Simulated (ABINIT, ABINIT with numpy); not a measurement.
# BN (scaled on purpose to 1.08 of the tabulated volume): electron–phonon self-energy of the band edges in ABINIT, part 2 of 2

Aim: the zero-point and thermal shift of the gap of BN (scaled on purpose to 1.08 of the tabulated volume) in non-adiabatic Allen–Heine–Cardona theory.

ABINIT 10.8.3; DFT LDA, scalar-relativistic, plane waves, PseudoDojo norm-conserving pseudopotentials.

So far. Step 7 (The electron–phonon self-energy, k-mesh 16×16×16, fine …): On the mass shell the zero-point shift moves by +41 meV from the mesh before.

### Step 8. Bands for the sum, k-mesh 24×24×24

Against step 4, at the same geometry, the k-mesh changes.

nscf24_14.abi

```
# bands on the mesh of the sum
iscf -2
getden_filepath "gso_DEN"
tolwfr 1.0d-16
nbdbuf 4
prtwf 1

# basis, mesh and filling
ecut 42.0
ngkpt 24 24 24
nshiftk 1
shiftk 0.0 0.0 0.0
istwfk *1
occopt 1
nband 18
nstep 100
diemac 9.0
prtebands 0
prtgsr 0

# cell and atoms
acell 3*1.0 Angstrom
rprim 
    -1.860112861 0.0 1.860112861
    0.0 1.860112861 1.860112861
    -1.860112861 1.860112861 0.0
ntypat 2
znucl 5 7
natom 2
typat 1 2
xred 
    0.0 0.0 0.0
    0.75 0.75 0.75
pp_dirpath "./pseudo"
pseudos "B.upf, N.upf"
```

The mesh is denser.

Launch:

```sh
> OMP_NUM_THREADS=1 mpirun -n 5 abinit nscf24_14.abi > nscf24_14.log
```

Numbers of over 12 decimals in the logs are rounded to 6 here.

Log:

```text
- input  file    -> nscf24_14.abi
- output file    -> nscf24_14.abo
- root for input  files -> nscf24_14i
- root for output files -> nscf24_14o

 Symmetries : space group F-4 3 m (#216); Bravais cF (face-center cubic)
================================================================================
 Values of the parameters that define the memory need of the present run
     intxc =       0    ionmov =       0      iscf =      -2    lmnmax =       4
     lnmax =       4     mgfft =      30  mpssoang =       2    mqgrid =    3001
[...]
[...]
                       outvars : Printing only first  50 k-points.
           xangst      0.0000000000E+00  0.0000000000E+00  0.0000000000E+00
[...]
xcart      0.0000000000E+00  0.0000000000E+00  0.0000000000E+00
                      -5.2726558059E+00  5.2726558059E+00  5.2726558059E+00
             xred      0.0000000000E+00  0.0000000000E+00  0.0000000000E+00
                       7.5000000000E-01  7.5000000000E-01  7.5000000000E-01
            znucl        5.00000    7.00000

================================================================================
```

It took 61 s on 5 MPI ranks of Intel Xeon at 2.80GHz (Skylake/Cascade Lake), shared host; peak memory 0.09 GiB; 5.1 min of CPU time.

### Step 9. The electron–phonon self-energy, k-mesh 24×24×24, fine mesh 24×24×24

A denser mesh for the sum, with the potentials interpolated from the coarse one.

eph_q24.abi

```
# electron-phonon self-energy
optdriver 7
eph_task 4
getddb_filepath "merged_DDB"
getdvdb_filepath "merged_DVDB"
getwfk_filepath "nscf24_14o_WFK"
getpot_filepath "gso_POT"
ddb_ngqpt 4 4 4
eph_ngqpt_fine 24 24 24
eph_stern 1
eph_intmeth 1
zcut 0.01 eV
tmesh 0.0 100.0 9
gw_qprange 0
symsigma 1
eph_frohl_ntheta 12
nfreqsp 241
freqspmax 2.4 eV
prtphdos 0
mixprec 1
boxcutmin 1.1
tolwfr 1.0d-14

# basis, mesh and filling
ecut 42.0
ngkpt 24 24 24
nshiftk 1
shiftk 0.0 0.0 0.0
istwfk *1
occopt 1
nband 14
nstep 100
diemac 9.0
prtebands 0
prtgsr 0

# cell and atoms
acell 3*1.0 Angstrom
rprim 
    -1.860112861 0.0 1.860112861
    0.0 1.860112861 1.860112861
    -1.860112861 1.860112861 0.0
ntypat 2
znucl 5 7
natom 2
typat 1 2
xred 
    0.0 0.0 0.0
    0.75 0.75 0.75
pp_dirpath "./pseudo"
pseudos "B.upf, N.upf"
```

Launch:

```sh
> OMP_NUM_THREADS=1 mpirun -n 5 abinit eph_q24.abi > eph_q24.log
```

Log:

```text
- input  file    -> eph_q24.abi
- output file    -> eph_q24.abo
- root for input  files -> eph_q24i
- root for output files -> eph_q24o

 Symmetries : space group F-4 3 m (#216); Bravais cF (face-center cubic)
================================================================================
 Values of the parameters that define the memory need of the present run
     intxc =       0    ionmov =       0      iscf =       7    lmnmax =       4
     lnmax =       4     mgfft =      16  mpssoang =       2    mqgrid =    3001
[...]
tolwfr      1.00000000E-14
            tmesh      0.00000000E+00  1.00000000E+02  9.00000000E+00
            typat      1  2
           xangst      0.0000000000E+00  0.0000000000E+00  0.0000000000E+00
[...]
xcart      0.0000000000E+00  0.0000000000E+00  0.0000000000E+00
                      -5.2726558059E+00  5.2726558059E+00  5.2726558059E+00
             xred      0.0000000000E+00  0.0000000000E+00  0.0000000000E+00
                       7.5000000000E-01  7.5000000000E-01  7.5000000000E-01
             zcut      3.67493222E-04 Hartree
            znucl        5.00000    7.00000

================================================================================
```

Wall time 65 s (5 MPI ranks); peak memory 0.19 GiB.

Bands 1 to 4 are filled; E_QP and Z are left blank where the level sits near a pole and the linearised equation fails. Self energy, by row:

```tsv
T (K)	k1	k2	k3	band	E_KS (eV)	E_QP (eV)	E_QP - E_KS (eV)	Re Sigma(E_KS) (eV)	Im Sigma(E_KS) (eV)	Z	Fan-Migdal (eV)	Debye-Waller (eV)
0	0	0	0	2	6.921	7.077	0.156	0.202	-0.003	0.769	-2.353	2.555
0	0	0	0	3	6.921	7.077	0.156	0.202	-0.003	0.769	-2.353	2.555
0	0	0	0	4	6.921	7.077	0.156	0.202	-0.003	0.769	-2.353	2.555
0	0	0	0	5	15.25	-	-	-0.359	-0.274	-	-1.99	1.631
0	0	0	0	6	15.25	-	-	-0.359	-0.274	-	-1.99	1.631
0	0	0	0	7	15.25	-	-	-0.359	-0.274	-	-1.99	1.631
300	0	0	0	2	6.921	7.078	0.157	0.208	-0.004	0.754	-2.87	3.078
300	0	0	0	3	6.921	7.078	0.157	0.208	-0.004	0.754	-2.87	3.078
300	0	0	0	4	6.921	7.078	0.157	0.208	-0.004	0.754	-2.87	3.078
300	0	0	0	5	15.25	-	-	-0.381	-0.293	-	-2.306	1.925
300	0	0	0	6	15.25	-	-	-0.381	-0.293	-	-2.306	1.925
300	0	0	0	7	15.25	-	-	-0.381	-0.293	-	-2.306	1.925
600	0	0	0	2	6.921	7.086	0.165	0.248	-0.016	0.664	-4.271	4.519
600	0	0	0	3	6.921	7.086	0.165	0.248	-0.016	0.664	-4.271	4.519
600	0	0	0	4	6.921	7.086	0.165	0.248	-0.016	0.664	-4.271	4.519
600	0	0	0	5	15.25	-	-	-0.478	-0.377	-	-3.246	2.768
600	0	0	0	6	15.25	-	-	-0.478	-0.377	-	-3.246	2.768
600	0	0	0	7	15.25	-	-	-0.478	-0.377	-	-3.246	2.768
0	0.5	0.5	0	3	2.398	-	-	0.068	-0.27	-	-1.687	1.755
0	0.5	0.5	0	4	2.398	-	-	0.068	-0.27	-	-1.687	1.755
0	0.5	0.5	0	5	11.22	11.04	-0.183	-0.212	-0.002	0.865	-0.617	0.405
300	0.5	0.5	0	3	2.398	-	-	0.07	-0.281	-	-2.037	2.107
300	0.5	0.5	0	4	2.398	-	-	0.07	-0.281	-	-2.037	2.107
300	0.5	0.5	0	5	11.22	11.02	-0.198	-0.219	-0.003	0.904	-0.697	0.478
600	0.5	0.5	0	3	2.398	-	-	0.062	-0.331	-	-3.02	3.082
600	0.5	0.5	0	4	2.398	-	-	0.062	-0.331	-	-3.02	3.082
600	0.5	0.5	0	5	11.22	-	-	-0.259	-0.021	-	-0.947	0.687
```

Non-adiabatic Allen-Heine-Cardona theory, fixed cell. The shift of the fundamental gap, on the mass shell by temperature:

```tsv
temperature (K)	shift of the fundamental gap, on the mass shell (meV)
0	-414
100	-414
200	-418
300	-427
400	-447
500	-474
600	-507
700	-544
800	-586
```

On the mass shell the zero-point shift moves by +5 meV from the mesh before.

### Step 10. Self-energy on 24×24×24, no Fröhlich term, k-mesh 24×24×24, fine mesh 24×24×24

eph_q24-nofrohl.abi, as its differences from eph_q24.abi of step 9:

```diff
@@ -15,3 +15,3 @@
 symsigma 1
-eph_frohl_ntheta 12
+eph_frohl_ntheta 0
 nfreqsp 241
```

Launch:

```sh
> OMP_NUM_THREADS=1 mpirun -n 5 abinit eph_q24-nofrohl.abi > eph_q24-nofrohl.log
```

Log:

```text
- input  file    -> eph_q24-nofrohl.abi
- output file    -> eph_q24-nofrohl.abo
- root for input  files -> eph_q24-nofrohli
- root for output files -> eph_q24-nofrohlo

 Symmetries : space group F-4 3 m (#216); Bravais cF (face-center cubic)
================================================================================
 Values of the parameters that define the memory need of the present run
     intxc =       0    ionmov =       0      iscf =       7    lmnmax =       4
     lnmax =       4     mgfft =      16  mpssoang =       2    mqgrid =    3001
[...]
tolwfr      1.00000000E-14
            tmesh      0.00000000E+00  1.00000000E+02  9.00000000E+00
            typat      1  2
           xangst      0.0000000000E+00  0.0000000000E+00  0.0000000000E+00
[...]
xcart      0.0000000000E+00  0.0000000000E+00  0.0000000000E+00
                      -5.2726558059E+00  5.2726558059E+00  5.2726558059E+00
             xred      0.0000000000E+00  0.0000000000E+00  0.0000000000E+00
                       7.5000000000E-01  7.5000000000E-01  7.5000000000E-01
             zcut      3.67493222E-04 Hartree
            znucl        5.00000    7.00000

================================================================================
```

Elapsed: 74 s, on 5 MPI ranks; peak memory 0.19 GiB.

This step gave:

| Property | Result |
| --- | --- |
| zero-point shift, linearised | -297 meV |
| zero-point shift on the mass shell | -364 meV |
| valence shift | 177 meV, on the mass shell, 0 K |
| conduction shift | -187 meV, on the mass shell, 0 K |
| gap shift at 300 K | -377 meV |

Bands 1 to 4 are filled; E_QP and Z are left blank where the level sits near a pole and the linearised equation fails. Self energy, by row:

```tsv
T (K)	k1	k2	k3	band	E_KS (eV)	E_QP (eV)	E_QP - E_KS (eV)	Re Sigma(E_KS) (eV)	Im Sigma(E_KS) (eV)	Z	Fan-Migdal (eV)	Debye-Waller (eV)
0	0	0	0	2	6.921	7.058	0.136	0.177	-0.003	0.769	-2.378	2.555
0	0	0	0	3	6.921	7.058	0.136	0.177	-0.003	0.769	-2.378	2.555
0	0	0	0	4	6.921	7.058	0.136	0.177	-0.003	0.769	-2.378	2.555
0	0	0	0	5	15.25	-	-	-0.334	-0.274	-	-1.965	1.631
0	0	0	0	6	15.25	-	-	-0.334	-0.274	-	-1.965	1.631
0	0	0	0	7	15.25	-	-	-0.334	-0.274	-	-1.965	1.631
300	0	0	0	2	6.921	7.059	0.138	0.183	-0.004	0.754	-2.895	3.078
300	0	0	0	3	6.921	7.059	0.138	0.183	-0.004	0.754	-2.895	3.078
300	0	0	0	4	6.921	7.059	0.138	0.183	-0.004	0.754	-2.895	3.078
300	0	0	0	5	15.25	-	-	-0.356	-0.293	-	-2.281	1.925
300	0	0	0	6	15.25	-	-	-0.356	-0.293	-	-2.281	1.925
300	0	0	0	7	15.25	-	-	-0.356	-0.293	-	-2.281	1.925
600	0	0	0	2	6.921	7.069	0.148	0.223	-0.017	0.664	-4.296	4.519
600	0	0	0	3	6.921	7.069	0.148	0.223	-0.017	0.664	-4.296	4.519
600	0	0	0	4	6.921	7.069	0.148	0.223	-0.017	0.664	-4.296	4.519
600	0	0	0	5	15.25	-	-	-0.453	-0.377	-	-3.221	2.768
600	0	0	0	6	15.25	-	-	-0.453	-0.377	-	-3.221	2.768
600	0	0	0	7	15.25	-	-	-0.453	-0.377	-	-3.221	2.768
0	0.5	0.5	0	3	2.398	-	-	0.043	-0.27	-	-1.712	1.755
0	0.5	0.5	0	4	2.398	-	-	0.043	-0.27	-	-1.712	1.755
0	0.5	0.5	0	5	11.22	11.06	-0.161	-0.187	-0.002	0.865	-0.592	0.405
300	0.5	0.5	0	3	2.398	-	-	0.044	-0.281	-	-2.062	2.107
300	0.5	0.5	0	4	2.398	-	-	0.044	-0.281	-	-2.062	2.107
300	0.5	0.5	0	5	11.22	11.04	-0.175	-0.194	-0.003	0.904	-0.672	0.478
600	0.5	0.5	0	3	2.398	-	-	0.037	-0.331	-	-3.045	3.082
600	0.5	0.5	0	4	2.398	-	-	0.037	-0.331	-	-3.045	3.082
600	0.5	0.5	0	5	11.22	-	-	-0.234	-0.021	-	-0.921	0.687
```

Non-adiabatic Allen-Heine-Cardona theory, fixed cell. Shift of the fundamental gap, on the mass shell against temperature:

```tsv
temperature (K)	shift of the fundamental gap, on the mass shell (meV)
0	-364
100	-364
200	-368
300	-377
400	-396
500	-424
600	-457
700	-494
800	-535
```

This run: without the analytic Froehlich term at the zone centre.

The two runs compared:

```tsv
quantity	this run	reference run on the same mesh	difference
zero-point shift on the mass shell (meV)	-364	-414	50
valence shift (meV, on the mass shell, 0 K)	177	202	-25
conduction shift (meV, on the mass shell, 0 K)	-187	-212	25
gap shift at 300 K (meV)	-377	-427	50
```

One result that differs is the valence shift, 177 meV, on the mass shell, 0 K against 202 meV, on the mass shell, 0 K.

### Step 11. Convergence with the mesh

This step: DFT LDA, scalar-relativistic, plane waves, PseudoDojo norm-conserving pseudopotentials (ABINIT with numpy post-processing).

Hardware: a CPU of Intel Xeon at 2.80GHz (Skylake/Cascade Lake), shared host.

Fundamental gap on each mesh; potentials interpolated from the coarse mesh. Series, by row:

```tsv
mesh of the sum	Kohn-Sham gap (eV)	zero-point shift, linearised quasiparticle equation (meV)	zero-point shift on the mass shell (meV)	the same without the Froehlich term at the zone centre (meV)	shift at 300 K on the mass shell (meV)	CPU time with the phonons (s)
4x4x4	4.299	-391	-639	-392	-649	3317
8x8x8	4.299	-394	-460	-315	-472	3347
16x16x16	4.299	-355	-419	-344	-431	3490
24x24x24	4.299	-339	-414	-364	-427	3893
```

### Step 12. Summary of results

- Kohn–Sham gap: 4.30 eV
- zero-point shift of the gap, 4×4×4 wavevectors: -639 meV on the mass shell, -391 meV linearised
- zero-point shift of the gap, 8×8×8 wavevectors: -460 meV on the mass shell, -394 meV linearised
- zero-point shift of the gap, 16×16×16 wavevectors: -419 meV on the mass shell, -355 meV linearised
- zero-point shift of the gap, 24×24×24 wavevectors: -414 meV on the mass shell, -339 meV linearised
- shift at 300 K, densest mesh: -427 meV

In words: Zero-point motion shifts the gap of BN (scaled on purpose to 1.08 of the tabulated volume) by -414 meV on the densest mesh, 10 % of the Kohn–Sham gap, and heating to 300 K adds -13 meV. The cell is of space group F-43m, at a pressure of -37 GPa at this level. On the densest mesh the valence top moves by +202 meV and the conduction bottom by -212 meV at 0 K. The last refinement of the mesh changed the shift by +5 meV, which is small against the shift. The Fröhlich pole makes the plain sum converge as a + b/N at large N. The last two meshes, N = 16 and 24, extrapolate to a = -404 meV, against -414 meV with the analytic term on the densest mesh; coarser meshes do not yet follow the law. Without the analytic Fröhlich term at the zone centre the densest mesh gives -364 meV against -414 meV with it. The difference is the size of the analytic term on this mesh. Thermal expansion and anharmonic terms are left out, and cutoffs and meshes are modest. On the mass shell means the self-energy taken at the Kohn–Sham level; linearised means that value times the weight Z.

[Launcher and loader lines and one remark on files are left out of these logs.]

[Logs are printed without paths, hosts, clocks, repeated set-up lines and the standing remarks that a program may print on its own settings, such as how far it seeks lower states.]

[Hosts, paths, dates, database ids (printed as entryN), source tags and the programs' standing remarks are cut or masked in the printed files.]
